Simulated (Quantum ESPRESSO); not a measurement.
# Li2O (Fm-3m): potentials for phonons, part 2 of 3

Wanted: the same phonon run on Li2O (Fm-3m) at several levels.

Quantum ESPRESSO 7.5; DFT LDA, scalar-relativistic, plane waves, PseudoDojo norm-conserving pseudopotentials.

So far. Step 2 (A first look): A gap of 4.8 eV opens on this mesh, so the crystal is taken as an insulator; the start stands at -6.4 GPa. Step 4 (Self-consistent run for the response): The cell stands at -0.025 GPa, close enough for phonons. The relaxed cell has a = 4.491 Å (conventional setting).

## Step 5: Linear response at Γ

At q = 0 one unit cell holds all displacements; symmetry groups them into irreducible representations that are solved one by one. The response to a field gives ε∞ and the Born charges, which polar modes need.

File ph.in:

```
phonons
&inputph
   prefix = 'x'
   outdir = './tmp'
   fildyn = 'g.dyn'
   tr2_ph = 1.0d-18
   epsil = .true.
/
0.000000000000 0.000000000000 0.000000000000
```

Command:

```bash
OMP_NUM_THREADS=1 mpirun -n 4 ph.x -nk 4 -in ph.in > ph.out
```

Output:

```text
[banners, grids, parts of the stress and lines that vanish by symmetry left out]
[banner, memory and clock lines left out]
Program PHONON v.7.5

     ./tmp/x.save/

     IMPORTANT: XC functional enforced from input :
     Exchange-correlation= PW
                           (   1   4   0   0   0   0   0)
     Any further DFT definition will be discarded
     Please, verify this is what you really want

     G-vector sticks info

     Reading collected, re-writing distributed wavefunctions in ./tmp/

     Number and degeneracy of irreps per q-point
       N         xq(1)         xq(2)         xq(3)   N irreps
       1   0.000000000   0.000000000   0.000000000       3
        3   3   3

     Calculation of q =    0.0000000   0.0000000   0.0000000

     phonons

     bravais-lattice index     =            2
     lattice parameter (alat)  =       8.4867  a.u.
     unit-cell volume          =     152.8140 (a.u.)^3
     number of atoms/cell      =            3
     number of atomic types    =            2
     kinetic-energy cut-off    =      84.0000  Ry
     charge density cut-off    =     336.0000  Ry
     convergence threshold     =      1.0E-18
     beta                      =       0.7000
     number of iterations used =            4
     Exchange-correlation= PW
                           (   1   4   0   0   0   0   0)

     celldm(1)=    8.48674  celldm(2)=    0.00000  celldm(3)=    0.00000
     celldm(4)=    0.00000  celldm(5)=    0.00000  celldm(6)=    0.00000

     crystal axes: (cart. coord. in units of alat)
               a(1) = ( -0.5000  0.0000  0.5000 )
               a(2) = (  0.0000  0.5000  0.5000 )
               a(3) = ( -0.5000  0.5000  0.0000 )

     reciprocal axes: (cart. coord. in units 2 pi/alat)
               b(1) = ( -1.0000 -1.0000  1.0000 )
               b(2) = (  1.0000  1.0000  1.0000 )
               b(3) = ( -1.0000  1.0000 -1.0000 )

     Atoms inside the unit cell:

     Cartesian axes

     site n.  atom      mass           positions (alat units)
        1  Li      6.9400   tau(    1) = (   -0.75000    0.75000    0.75000  )
        2  Li      6.9400   tau(    2) = (   -0.25000    0.25000    0.25000  )
        3  O      15.9990   tau(    3) = (    0.00000    0.00000    0.00000  )

     Computing dynamical matrix for
                    q = (   0.0000000   0.0000000   0.0000000 )

     49 Sym.Ops. (with q -> -q+G )

     G cutoff =  613.0018  (  16049 G-vectors)     FFT grid: ( 36, 36, 36)
     number of k points=    72
                       cart. coord. in units 2pi/alat
        k(    1) = (   0.0000000   0.0000000   0.0000000), wk =   0.0011574
        k(    2) = (  -0.0833333   0.0833333  -0.0833333), wk =   0.0092593
        k(    3) = (  -0.1666667   0.1666667  -0.1666667), wk =   0.0092593
        [... further k-points left out ...]

     PseudoPot. # 1 for Li read from file:
     ./pseudo/Li.upf
     Pseudo is Norm-conserving, Zval =  3.0
     Using radial grid of 1944 points,  4 beta functions with:
                l(1) =   0
                l(2) =   0
                l(3) =   1
                l(4) =   1

     PseudoPot. # 2 for O  read from file:
     ./pseudo/O.upf
     Pseudo is Norm-conserving + core correction, Zval =  6.0
     Using radial grid of  926 points,  5 beta functions with:
                l(1) =   0
                l(2) =   0
                l(3) =   1
                l(4) =   1
                l(5) =   2

     Mode symmetry, O_h (m-3m)  point group:

     Electric field:
     Dielectric constant
     Born effective charges as d Force / d E

     Atomic displacements:
     There are    3 irreducible representations

     Representation     1      3 modes -  To be done

     Representation     2      3 modes -  To be done

     Representation     3      3 modes -  To be done

     Alpha used in Ewald sum =   2.8000

     Electric Fields Calculation

      iter #   1   av.it.:   5.8
      thresh= 1.000E-02 alpha_mix =  0.700 |ddv_scf|^2 =  1.474E-08

      iter #   2   av.it.:  10.5
      thresh= 1.214E-05 alpha_mix =  0.700 |ddv_scf|^2 =  1.418E-10

      iter #   3   av.it.:  11.0
      thresh= 1.191E-06 alpha_mix =  0.700 |ddv_scf|^2 =  9.430E-12

      iter #   4   av.it.:  10.9
      thresh= 3.071E-07 alpha_mix =  0.700 |ddv_scf|^2 =  1.662E-13

      iter #   5   av.it.:  10.5
      thresh= 4.077E-08 alpha_mix =  0.700 |ddv_scf|^2 =  1.002E-16

      iter #   6   av.it.:  10.7
      thresh= 1.001E-09 alpha_mix =  0.700 |ddv_scf|^2 =  2.875E-19

     End of electric fields calculation

          Dielectric constant in cartesian axis

          (       2.897449234      -0.000000000       0.000000000 )
          (      -0.000000000       2.897449234       0.000000000 )
          (       0.000000000       0.000000000       2.897449234 )

          Effective charges (d Force / dE) in cartesian axis without acoustic sum rule applied (asr)

           atom    1  Li    Mean Z*:        0.88896
      Ex  (        0.88896       -0.00000        0.00000 )
      Ey  (       -0.00000        0.88896        0.00000 )
      Ez  (        0.00000       -0.00000        0.88896 )
           atom    2  Li    Mean Z*:        0.88896
      Ex  (        0.88896       -0.00000       -0.00000 )
      Ey  (       -0.00000        0.88896        0.00000 )
      Ez  (       -0.00000        0.00000        0.88896 )
           atom    3  O     Mean Z*:       -1.77785
      Ex  (       -1.77785        0.00000        0.00000 )
      Ey  (        0.00000       -1.77785        0.00000 )
      Ez  (        0.00000        0.00000       -1.77785 )

          Effective charges Sum: Mean:        0.00007
              0.00007        0.00000        0.00000
              0.00000        0.00007        0.00000
             -0.00000        0.00000        0.00007

          Effective charges (d Force / dE) in cartesian axis with asr applied:
           atom    1  Li    Mean Z*:        0.88894
      E*x (        0.88894       -0.00000        0.00000 )
      E*y (       -0.00000        0.88894       -0.00000 )
      E*z (       -0.00000       -0.00000        0.88894 )
           atom    2  Li    Mean Z*:        0.88894
      E*x (        0.88894       -0.00000       -0.00000 )
      E*y (       -0.00000        0.88894       -0.00000 )
      E*z (       -0.00000       -0.00000        0.88894 )
           atom    3  O     Mean Z*:       -1.77787
      E*x (       -1.77787        0.00000        0.00000 )
      E*y (        0.00000       -1.77787        0.00000 )
      E*z (        0.00000        0.00000       -1.77787 )

     Representation #   1 modes #   1   2   3

     Self-consistent Calculation

      iter #   1   av.it.:   5.6
      thresh= 1.000E-02 alpha_mix =  0.700 |ddv_scf|^2 =  2.093E-07

      iter #   2   av.it.:  10.7
      thresh= 4.575E-05 alpha_mix =  0.700 |ddv_scf|^2 =  4.818E-09

      iter #   3   av.it.:  10.8
      thresh= 6.942E-06 alpha_mix =  0.700 |ddv_scf|^2 =  1.094E-11

      iter #   4   av.it.:  11.0
      thresh= 3.307E-07 alpha_mix =  0.700 |ddv_scf|^2 =  2.919E-14

      iter #   5   av.it.:  10.7
      thresh= 1.709E-08 alpha_mix =  0.700 |ddv_scf|^2 =  3.183E-16

      iter #   6   av.it.:  10.7
      thresh= 1.784E-09 alpha_mix =  0.700 |ddv_scf|^2 =  5.171E-18

      iter #   7   av.it.:  11.4
      thresh= 2.274E-10 alpha_mix =  0.700 |ddv_scf|^2 =  3.133E-21

     End of self-consistent calculation

     Convergence has been achieved

     Representation #   2 modes #   4   5   6

     Self-consistent Calculation

      iter #   1   av.it.:   6.8
      thresh= 1.000E-02 alpha_mix =  0.700 |ddv_scf|^2 =  1.035E-06

[...]
End of self-consistent calculation

     Convergence has been achieved

     Representation #   3 modes #   7   8   9

     Self-consistent Calculation

      iter #   1   av.it.:   5.2
      thresh= 1.000E-02 alpha_mix =  0.700 |ddv_scf|^2 =  1.216E-07

      iter #   2   av.it.:  10.7
      thresh= 3.488E-05 alpha_mix =  0.700 |ddv_scf|^2 =  4.120E-09

      iter #   3   av.it.:  11.0
      thresh= 6.419E-06 alpha_mix =  0.700 |ddv_scf|^2 =  1.403E-11

      iter #   4   av.it.:  11.4
      thresh= 3.746E-07 alpha_mix =  0.700 |ddv_scf|^2 =  3.225E-13

      iter #   5   av.it.:  10.9
      thresh= 5.679E-08 alpha_mix =  0.700 |ddv_scf|^2 =  2.437E-15

      iter #   6   av.it.:  11.1
      thresh= 4.936E-09 alpha_mix =  0.700 |ddv_scf|^2 =  6.957E-18

      iter #   7   av.it.:  11.3
      thresh= 2.638E-10 alpha_mix =  0.700 |ddv_scf|^2 =  3.980E-19

     End of self-consistent calculation

     Convergence has been achieved

     Number of q in the star =    1
     List of q in the star:
          1   0.000000000   0.000000000   0.000000000

          Dielectric constant in cartesian axis

          (       2.897449234      -0.000000000       0.000000000 )
          (      -0.000000000       2.897449234       0.000000000 )
          (       0.000000000       0.000000000       2.897449234 )

          Effective charges (d Force / dE) in cartesian axis without acoustic sum rule applied (asr)

           atom    1  Li    Mean Z*:        0.88896
      Ex  (        0.88896       -0.00000        0.00000 )
      Ey  (       -0.00000        0.88896        0.00000 )
      Ez  (        0.00000       -0.00000        0.88896 )
           atom    2  Li    Mean Z*:        0.88896
      Ex  (        0.88896       -0.00000       -0.00000 )
      Ey  (       -0.00000        0.88896        0.00000 )
      Ez  (       -0.00000        0.00000        0.88896 )
           atom    3  O     Mean Z*:       -1.77785
      Ex  (       -1.77785        0.00000        0.00000 )
      Ey  (        0.00000       -1.77785        0.00000 )
      Ez  (        0.00000        0.00000       -1.77785 )

          Effective charges Sum: Mean:        0.00007
              0.00007        0.00000        0.00000
              0.00000        0.00007        0.00000
             -0.00000        0.00000        0.00007

          Effective charges (d Force / dE) in cartesian axis with asr applied:
           atom    1  Li    Mean Z*:        0.88894
      E*x (        0.88894       -0.00000        0.00000 )
      E*y (       -0.00000        0.88894       -0.00000 )
      E*z (       -0.00000       -0.00000        0.88894 )
           atom    2  Li    Mean Z*:        0.88894
      E*x (        0.88894       -0.00000       -0.00000 )
      E*y (       -0.00000        0.88894       -0.00000 )
      E*z (       -0.00000       -0.00000        0.88894 )
           atom    3  O     Mean Z*:       -1.77787
      E*x (       -1.77787        0.00000        0.00000 )
      E*y (        0.00000       -1.77787        0.00000 )
      E*z (        0.00000        0.00000       -1.77787 )

     Diagonalizing the dynamical matrix

     q = (    0.000000000   0.000000000   0.000000000 )

 **************************************************************************
     freq (    1) =       0.074610 [THz] =       2.488713 [cm-1]
     freq (    2) =       0.074610 [THz] =       2.488713 [cm-1]
     freq (    3) =       0.074610 [THz] =       2.488713 [cm-1]
     freq (    4) =      14.423260 [THz] =     481.108159 [cm-1]
     freq (    5) =      14.423260 [THz] =     481.108159 [cm-1]
     freq (    6) =      14.423260 [THz] =     481.108159 [cm-1]
     freq (    7) =      16.873935 [THz] =     562.853872 [cm-1]
     freq (    8) =      16.873935 [THz] =     562.853872 [cm-1]
     freq (    9) =      16.873935 [THz] =     562.853872 [cm-1]
 **************************************************************************

     Mode symmetry, O_h (m-3m)  point group:

     freq (   1-   3) =          2.5  [cm-1]   --> T_1u G_15  G_4- I
     freq (   4-   6) =        481.1  [cm-1]   --> T_1u G_15  G_4- I
     freq (   7-   9) =        562.9  [cm-1]   --> T_2g G_25' G_5+ R
```

Wall time 90 s (4 MPI ranks of AMD EPYC 7R43, shared host).

Numbers from this step:

* miss of the charge sum rule: 7.00e-5 e
* largest acoustic frequency at the zone centre before the sum rule: 2.49 cm⁻¹
* highest optical zone-centre mode (no LO-TO term): 562.9 cm⁻¹
* lowest optical zone-centre mode: 481.1 cm⁻¹
* mean high-frequency dielectric constant: 2.897
* largest Born charge in size (third of the trace): 1.778 e

Born charge (rows field, columns displacement), before the sum rule (e), principal values of the symmetric part by kind of site:

| atom | atoms with these values | low | middle | high | mean |
| --- | --- | --- | --- | --- | --- |
| Li1 | 2 | 0.89 | 0.89 | 0.89 | 0.89 |
| O3 | 1 | -1.78 | -1.78 | -1.78 | -1.78 |

In full for Li1:

```
0.89 0.00 0.00
0.00 0.89 0.00
0.00 0.00 0.89
```

High-frequency dielectric tensor:

```
2.90 0.00 0.00
0.00 2.90 0.00
0.00 0.00 2.90
```

The acoustic modes at Γ come out as far as 2.5 cm⁻¹ from zero, where they should vanish, a small numerical error; the Born charges miss their sum rule by 7.0e-5 e, which is good.

## Step 6: Zone-centre analysis

A rigid shift of the crystal must cost nothing, but grids and finite bases break this; the acoustic sum rule is imposed before the matrix is diagonalised again. With Born charges the intensities follow, and the static dielectric tensor.

File dynmat.in:

```
&input
   fildyn = 'g.dyn'
   asr = 'simple'
   fileig = 'dynmat.eig'
   lperm = .true.
/
```

Command:

```bash
dynmat.x -in dynmat.in > dynmat.out
```

Output:

```text
[banner, memory and clock lines left out]
Program DYNMAT v.7.5

     Reading Dynamical Matrix from file g.dyn
     ...Force constants read
     ...epsilon and Z* read
     A direction for q was not specified:TO-LO splitting will be absent

     Polarizability (A^3 units)
     multiply by 0.612564 for Clausius-Mossotti correction
         3.419220   -0.000000    0.000000
        -0.000000    3.419220    0.000000
         0.000000    0.000000    3.419220

     IR activities are in (D/A)^2/amu units

# mode   [cm-1]    [THz]      IR
    1     -0.00   -0.0000    0.0000
    2     -0.00   -0.0000    0.0000
    3     -0.00   -0.0000    0.0000
    4    481.10   14.4230    9.8119
    5    481.10   14.4230    9.8119
    6    481.10   14.4230    9.8119
    7    562.84   16.8736    0.0000
    8    562.84   16.8736    0.0000
    9    562.84   16.8736    0.0000

Electronic dielectric permittivity tensor (relative, adimensional)
         2.897449   -0.000000    0.000000
        -0.000000    2.897449    0.000000
         0.000000    0.000000    2.897449

 ... with zone-center polar mode contributions
         6.890168   -0.000000   -0.000000
        -0.000000    6.890168    0.000000
        -0.000000    0.000000    6.890168

[end of the log left out, with the tail of the file of modes that dynmat.x writes under the same name]
```

The job ended after 0.78 s (1 thread).

This step gave:

```yaml
highest_optical_zone_centre_mode_no_lo_to_term: 562.8 cm⁻¹
mean_static_dielectric_constant: 6.890
```

Unit eigenvectors of the mass-weighted matrix after the sum rule; no LO-TO term. Modes at Γ, with each element's share of the kinetic energy:

| mode | frequency (cm⁻¹) | symmetry | Li % | O % |
| --- | --- | --- | --- | --- |
| 1 | 0.0 | acoustic | 46 | 54 |
| 2 | 0.0 | acoustic | 46 | 54 |
| 3 | 0.0 | acoustic | 46 | 54 |
| 4 | 481.1 | T1u | 54 | 46 |
| 5 | 481.1 | T1u | 54 | 46 |
| 6 | 481.1 | T1u | 54 | 46 |
| 7 | 562.8 | T2g | 100 | 0 |
| 8 | 562.8 | T2g | 100 | 0 |
| 9 | 562.8 | T2g | 100 | 0 |

Displacements in mode 4 (481.1 cm⁻¹), the largest set to 1:
```
Li1  0.00  0.00 -1.00
Li2  0.00  0.00 -1.00
O3   0.00  0.00  0.87
```

Displacements in mode 8 (562.8 cm⁻¹), the largest set to 1:
```
Li1  0.00  0.23  1.00
Li2  0.00 -0.23 -1.00
O3   0.00  0.00  0.00
```

Degenerate modes summed, no LO-TO term. Infrared lines, with heights relative to the strongest:

| position (cm⁻¹) | lines merged | label | IR intensity, relative |
| --- | --- | --- | --- |
| 481 | 3 | T1u | 100 |
| 563 | 3 | T2g | 0.0 |

Static dielectric tensor (ions relaxed, fixed cell):

```
6.89 0.00 0.00
0.00 6.89 0.00
0.00 0.00 6.89
```

The rule moves no optical mode by more than 0.1 cm⁻¹.

## Step 7: The LO-TO splitting (1 0 0)

A longitudinal polar mode sets up a macroscopic field that stiffens it; the term hangs on the direction from which q goes to zero.

File dynmat.in:

```
&input
   fildyn = 'g.dyn'
   asr = 'simple'
   fileig = 'dynmat.eig'
   q(1) = 1.0
   q(2) = 0.0
   q(3) = 0.0
/
```

Command:

```bash
dynmat.x -in dynmat.in > dynmat.out
```

Output:

```text
[banner, memory and clock lines left out]
Program DYNMAT v.7.5

     Reading Dynamical Matrix from file g.dyn
     ...Force constants read
     ...epsilon and Z* read

     Polarizability (A^3 units)
     multiply by 0.612564 for Clausius-Mossotti correction
         3.419220   -0.000000    0.000000
        -0.000000    3.419220    0.000000
         0.000000    0.000000    3.419220

     IR activities are in (D/A)^2/amu units

# mode   [cm-1]    [THz]      IR
    1     -0.00   -0.0000    0.0000
    2     -0.00   -0.0000    0.0000
    3      0.00    0.0000    0.0000
    4    481.10   14.4230    9.8119
    5    481.10   14.4230    9.8119
    6    562.84   16.8736    0.0000
    7    562.84   16.8736    0.0000
    8    562.84   16.8736    0.0000
    9    741.90   22.2415    9.8119

[end of the log left out, with the tail of the file of modes that dynmat.x writes under the same name]
```

Wall time 0.76 s (1 thread).

This step gave:

* highest mode moved by the LO-TO term: 741.9 cm⁻¹

Zone-centre frequencies as printed; negative means imaginary. Modes:

| mode | frequency (cm⁻¹) |
| --- | --- |
| 1 | 0 |
| 2 | 0 |
| 3 | 0 |
| 4 | 481.1 |
| 5 | 481.1 |
| 6 | 562.8 |
| 7 | 562.8 |
| 8 | 562.8 |
| 9 | 741.9 |

The field moves one mode, from 481 to 742 cm⁻¹; the others stay.

## Step 8: Relaxing the cell and atoms, LDA, JTH PAW

Each level has its own equilibrium cell, and frequencies belong to that cell.

The potential files change with the level, under the same file names as before.

This step: DFT LDA, scalar-relativistic, plane waves, JTH PAW pseudopotentials (Quantum ESPRESSO 7.5).

File relax.in:

```
&control
   calculation = 'vc-relax'
   prefix = 'x'
   outdir = './tmp'
   pseudo_dir = './pseudo'
   tprnfor = .true.
   tstress = .true.
   forc_conv_thr = 2.0d-05
   etot_conv_thr = 1.0d-07
   nstep = 40
/
&system
   ibrav = 2
   celldm(1) = 8.48674381
   nat = 3
   ntyp = 2
   ecutwfc = 50.0
   ecutrho = 250.0
   occupations = 'fixed'
   nbnd = 8
/
&electrons
   conv_thr = 1.0d-11
   mixing_beta = 0.7
   electron_maxstep = 100
/
&ions
/
&cell
   press_conv_thr = 0.2
/
ATOMIC_SPECIES
 Li      6.9400  Li.upf
 O      15.9990  O.upf
ATOMIC_POSITIONS crystal
 Li     0.750000000   0.750000000   0.750000000
 Li     0.250000000   0.250000000   0.250000000
 O      0.000000000   0.000000000   0.000000000
K_POINTS automatic
 10 10 10 0 0 0
```

Command:

```bash
OMP_NUM_THREADS=1 mpirun -n 4 pw.x -nk 4 -in relax.in > relax.out
```

Output:

```text
[banners, grids, parts of the stress and lines that vanish by symmetry left out]
[banner, memory and clock lines left out]
Program PWSCF v.7.5

[...]
kinetic-energy cutoff     =      50.0000  Ry
     charge density cutoff     =     250.0000  Ry
     scf convergence threshold =      1.0E-11
[...]
energy convergence thresh.=      1.0E-07
     force convergence thresh. =      2.0E-05
     press convergence thresh. =      2.0E-01
     Exchange-correlation= SLA PW NOGX NOGC
                           (   1   4   0   0   0   0   0)
[...]
48 Sym. Ops., with inversion, found
[...]
number of k points=    47
[...]
End of self-consistent calculation
[...]
highest occupied, lowest unoccupied level (ev):     3.1546    8.1001
!    total energy              =     -70.65796465 Ry
[...]
convergence has been achieved in  11 iterations
[...]
charge density cutoff     =     250.0000  Ry
     scf convergence threshold =      1.0E-13
[...]
press convergence thresh. =      2.0E-01
     Exchange-correlation= SLA PW NOGX NOGC
                           (   1   4   0   0   0   0   0)
[...]
48 Sym. Ops., with inversion, found
[...]
number of k points=    47
[...]
End of self-consistent calculation
[...]
highest occupied, lowest unoccupied level (ev):     3.1133    8.0492
!    total energy              =     -70.65802786 Ry
[...]
convergence has been achieved in  12 iterations
[...]
atom    1 type  1   force =    -0.00000000    0.00000000   -0.00000000
     atom    2 type  1   force =    -0.00000000    0.00000000   -0.00000000
     atom    3 type  2   force =     0.00000000    0.00000000    0.00000000
     Total force =     0.000000     Total SCF correction =     0.000000
[...]
total   stress  (Ry/bohr**3)                   (kbar)     P=        0.04
[...]
XML data file, charge density, pseudopotentials, collected wavefunctions
```

The job ended after 14 s (4 MPI ranks; 54 s of CPU time).

Step by step:

| step | energy less that of the first step (eV) | largest force (eV/Å) | pressure (GPa) | volume (Å³) |
| --- | --- | --- | --- | --- |
| 1 | 0.0000 | 0.0000 | 0.54 | 22.64 |
| 2 | -0.0002 | 0.0000 | 0.27 | 22.71 |
| 3 | -0.0002 | 0.0000 | 0.00 | 22.77 |
| 4 | -0.0002 | 0.0000 | 0.00 | 22.77 |
| 5 | -0.0009 | 0.0000 | 0.00 | 22.77 |

| conventional cell, symmetrised | before | after | change |
| --- | --- | --- | --- |
| a (Å) | 4.491 | 4.499 | +0.2 % |
| b (Å) | 4.491 | 4.499 | +0.2 % |
| c (Å) | 4.491 | 4.499 | +0.2 % |
| volume (Å³/atom) | 7.55 | 7.59 | +0.6 % |

The relaxed structure:

```
Li O
1.0
    -2.24962    0.00000    2.24962
     0.00000    2.24962    2.24962
    -2.24962    2.24962    0.00000
Li O
2 1
Direct
  0.75000 0.75000 0.75000
  0.25000 0.25000 0.25000
  0.00000 0.00000 0.00000
```

This step gave:

```
volume per atom   : 7.590 Å³
pressure          : 0.004 GPa
gap on the k-mesh : 4.936 eV
```

The volume changes by +0.6 % from the cell with which this run began.

[end of part 2 of 3]

[Host names and launcher messages were left out of these logs when they were recorded.]

[Logs are printed without paths, hosts, clocks, repeated set-up lines and the standing remarks that a program may print on its own settings, such as how far it seeks lower states.]

[Hosts, paths, dates, database ids (printed as entryN), source tags and the programs' standing remarks are cut or masked in the printed files.]
